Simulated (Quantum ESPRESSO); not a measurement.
# Cu3AsS4 (P-43m): the Cu K absorption edge, part 2 of 2

Aim: the near-edge shape at the Cu K edge of Cu3AsS4 (P-43m), and what the core hole does to it.

Quantum ESPRESSO 7.5; X-ray absorption near-edge structure, plane-wave PAW PBEsol, one-electron final states by a Lanczos continued fraction.

So far. Step 7 (Spectrum with XCH, Cu atom 2): Main maxima below 30 eV (height): 6.8 eV (1.24) and 19.0 eV (1.29).  Step 7 (Spectrum with XCH, Cu atom 2): The total-energy difference is 9005.41 eV. One term is added: -29.93 eV, since the hole is spin-paired here and a spin-polarised one costs that much less in the free atom (computed apart). The photon energy is then 8975.48 eV. The tabulated edge of the element is 8979 eV.

## 12. Supercell with XCH, Cu atom 2

This attempt departs from the first core-hole run: k mesh of the field to 1×1×1.

scf.in

```
&control
   calculation='scf', prefix='x', pseudo_dir='../pp', outdir='tmp', tprnfor=.true.
/
&system
   ibrav=0, nat=16, ntyp=4, nbnd=78
   ecutwfc=60, ecutrho=340
   occupations='smearing', smearing='mv', degauss=0.015
/
&electrons
   conv_thr=1.6e-07, electron_maxstep=120
   mixing_beta=0.5
/
ATOMIC_SPECIES
As 1.0 As.pbesol-n-kjpaw.UPF
Cu0 1.0 Cu.pbesol-dn-kjpaw-1sch.UPF
Cu 1.0 Cu.pbesol-dn-kjpaw.UPF
S 1.0 S.pbesol-nl-kjpaw.UPF
CELL_PARAMETERS angstrom
  5.25920823 0.00000000 5.25920823
  0.00000000 5.25920823 5.25920823
  -5.25920823 0.00000000 5.25920823
ATOMIC_POSITIONS crystal
As   0.00000000 0.00000000 0.00000000
As   0.50000000 0.00000000 0.50000000
Cu0  0.50000000 0.00000000 0.00000000
Cu   0.00000000 0.00000000 0.50000000
Cu   0.00000000 0.50000000 0.50000000
Cu   0.50000000 0.50000000 0.00000000
Cu   0.00000000 0.50000000 0.00000000
Cu   0.50000000 0.50000000 0.50000000
S    0.12633884 0.25267768 0.87366116
S    0.62633884 0.25267768 0.37366116
S    0.62098348 0.25267768 0.87366116
S    0.12098348 0.25267768 0.37366116
S    0.12633884 0.74732232 0.37901652
S    0.62633884 0.74732232 0.87901652
S    0.12633884 0.74732232 0.87366116
S    0.62633884 0.74732232 0.37366116
K_POINTS automatic
1 1 1 0 0 0
```

Started as:

```console
$ OMP_NUM_THREADS=1 mpirun --oversubscribe --bind-to none -np 4 pw.x -in scf.in > scf.out
```

It took 36 s on 4 MPI ranks of Arm Neoverse V1, shared host; peak memory 0.29 GiB.

The run finished. A setting was moved off its sound value on purpose, so it serves as a test and not as the result.

The fault put into the input: the field is made at the zone centre alone.

## 13. Spectrum with XCH, Cu atom 2

xspectra.in

```
&input_xspectra
   calculation='xanes_dipole', edge='K'
   prefix='x', outdir='tmp', xiabs=2, xe0=7.4351
   xonly_plot=.false., x_save_file='xanes.sav'
   xniter=3000, xcheck_conv=20, xerror=0.005
   xcoordcrys=.false., xepsilon(1)=1, xepsilon(2)=0, xepsilon(3)=0
/
&plot
   xnepoint=413, xemin=-10, xemax=45, terminator=.true., cut_occ_states=.true.
   xgamma=0.4
/
&pseudos
   filecore='../Cu.wfc'
/
&cut_occ
   cut_desmooth=0.1, cut_stepl=0.05, cut_stepu=0.05, cut_ierror=1e-5
/
3 3 3 0 0 0
```

Started as:

```console
$ OMP_NUM_THREADS=1 mpirun --oversubscribe --bind-to none -np 4 xspectra.x -nk 4 -in xspectra.in > xspectra.out
```

Wall time 3.4 min (4 MPI ranks); peak memory 0.31 GiB.

The run finished. A setting was moved off its sound value on purpose, so it serves as a test and not as the result.

The fault put into the input: the field is made at the zone centre alone.

This run also has another mesh (3×3×3 against 5×5×5), so the 5 % r.m.s. difference can't be laid on the changed setting alone. The highest intensity below 24 eV goes from 19.0 eV (1.29) to 18.3 eV (1.32).

```
E (eV)  first run  this run
  -2.0       0.08      0.07
  -0.5       0.12      0.11
   1.0       0.24      0.21
   2.5       0.41      0.38
   4.0       0.82      0.67
   5.5       1.13      1.11
   7.0       1.23      1.23
   8.5       1.08      1.12
  10.0       1.05      1.08
  11.5       1.10      1.07
  13.0       1.15      1.23
  14.5       1.21      1.21
  16.0       1.21      1.24
  17.5       1.24      1.30
  19.0       1.29      1.30
  20.5       1.27      1.30
  22.0       1.21      1.26
  23.5       1.17      1.20
  25.0       1.17      1.19
  26.5       1.17      1.21
  28.0       1.25      1.28
  29.5       1.35      1.34
  31.0       1.43      1.42
```

## 14. With and without the hole

Both curves are counted from their own zero, so only the shift of weight within the empty states shows.

```
E (eV)  no hole   XCH
  -2.0     0.07  0.08
  -1.0     0.09  0.10
   0.0     0.13  0.16
   1.0     0.18  0.24
   2.0     0.27  0.36
   3.0     0.34  0.48
   4.0     0.51  0.82
   5.0     0.82  1.09
   6.0     0.96  1.17
   7.0     1.14  1.23
   8.0     1.21  1.12
   9.0     1.15  1.04
  10.0     1.08  1.05
  11.0     1.15  1.09
  12.0     1.16  1.12
  13.0     1.21  1.15
  14.0     1.25  1.19
  15.0     1.31  1.21
  16.0     1.34  1.21
  17.0     1.34  1.22
  18.0     1.38  1.27
  19.0     1.44  1.29
  20.0     1.47  1.27
  21.0     1.48  1.25
  22.0     1.47  1.21
  23.0     1.41  1.17
  24.0     1.38  1.17
  25.0     1.38  1.17
  26.0     1.37  1.16
  27.0     1.38  1.19
  28.0     1.42  1.25
  29.0     1.48  1.31
  30.0     1.57  1.39
  31.0     1.68  1.43
  32.0     1.72  1.39
```

With each curve scaled to its own mean, the area from −2 to 6 eV with the hole is 3.9 against 2.9, and the centre of weight from −1 to 20 eV moves by -0.6 eV: the hole pulls the absorber's empty states down.

## 15. Runs not followed above

These runs aren't followed: redraws of a spectrum that repeat one shown, runs with a planted fault or a state judged unsound, or a program's part that gave no sound spectrum.

| program | step | status | elapsed |
| --- | --- | --- | --- |
| Quantum ESPRESSO | no core hole, redrawn | converged | 4.3 s |
| Quantum ESPRESSO | spectrum with XCH, redrawn | converged | 4.4 s |

## 16. Outcome

- absorber and edge: Cu K, atom 2 of the ground-state input (counted from 1)
- surroundings: 4 S at 2.27 Å (tetrahedral, site symmetry -42m)
- highest intensity below 24 eV: 19.0 eV above the zero, height 1.29
- photon energy of the zero, with the added terms: 8975.5 eV (raw 9005.4 eV; PBEsol puts this hole about 8 eV below PBE, itself good to a few eV)

In words: The Cu K edge of atom 2, with 4 S at 2.27 Å (tetrahedral, site symmetry -42m), has its highest intensity of the first 24 eV at 19.0 eV above the zero, near 8994 eV in photon energy (PBEsol puts this hole about 8 eV below PBE, itself good to a few eV), 1.3 times the mean level of the first 20 eV (Lorentzian half width 0.78 eV up to 4 eV, rising linearly to 1.75 eV at 25 eV (not a setting of the program: the run's 0.4 eV curve was folded afterwards with a further Lorentzian)). With each curve scaled to its own mean, the area from −2 to 6 eV with the hole is 3.9 against 2.9, and the centre of weight from −1 to 20 eV moves by -0.6 eV: the hole pulls the absorber's empty states down. The quadrupole part peaks at 4.8 eV with 0.1 % of the dipole spectrum's mean level. 2 further runs of this session are left out of this account as redundant. The unit cell's mesh shows no gap over 0.35 eV. That is right for a metallic compound; for a small-gap or correlated insulator it would be the fault of the functional or of the assumed magnetic order, and the hole would be screened too well. Lifetime broadening is put in by hand, and intensities beyond about 20 eV depend on it and on the partial waves. The structure is a computed Materials Project entry and may be a hypothetical form.

[Logs are printed without paths, hosts, clocks, repeated set-up lines and the standing remarks that a program may print on its own settings, such as how far it seeks lower states.]

[Hosts, paths, dates, database ids (printed as entryN), source tags and the programs' standing remarks are cut or masked in the printed files.]

[Lists of maxima count a maximum above −3 eV only where it reaches 4 % of the highest in the window and stands out from its surroundings by 2 % of it (1.5 % where it reaches 55 %); shoulders and weaker maxima are passed over, and of the rest the first, up to two pre-edge ones and the few strongest are named.]
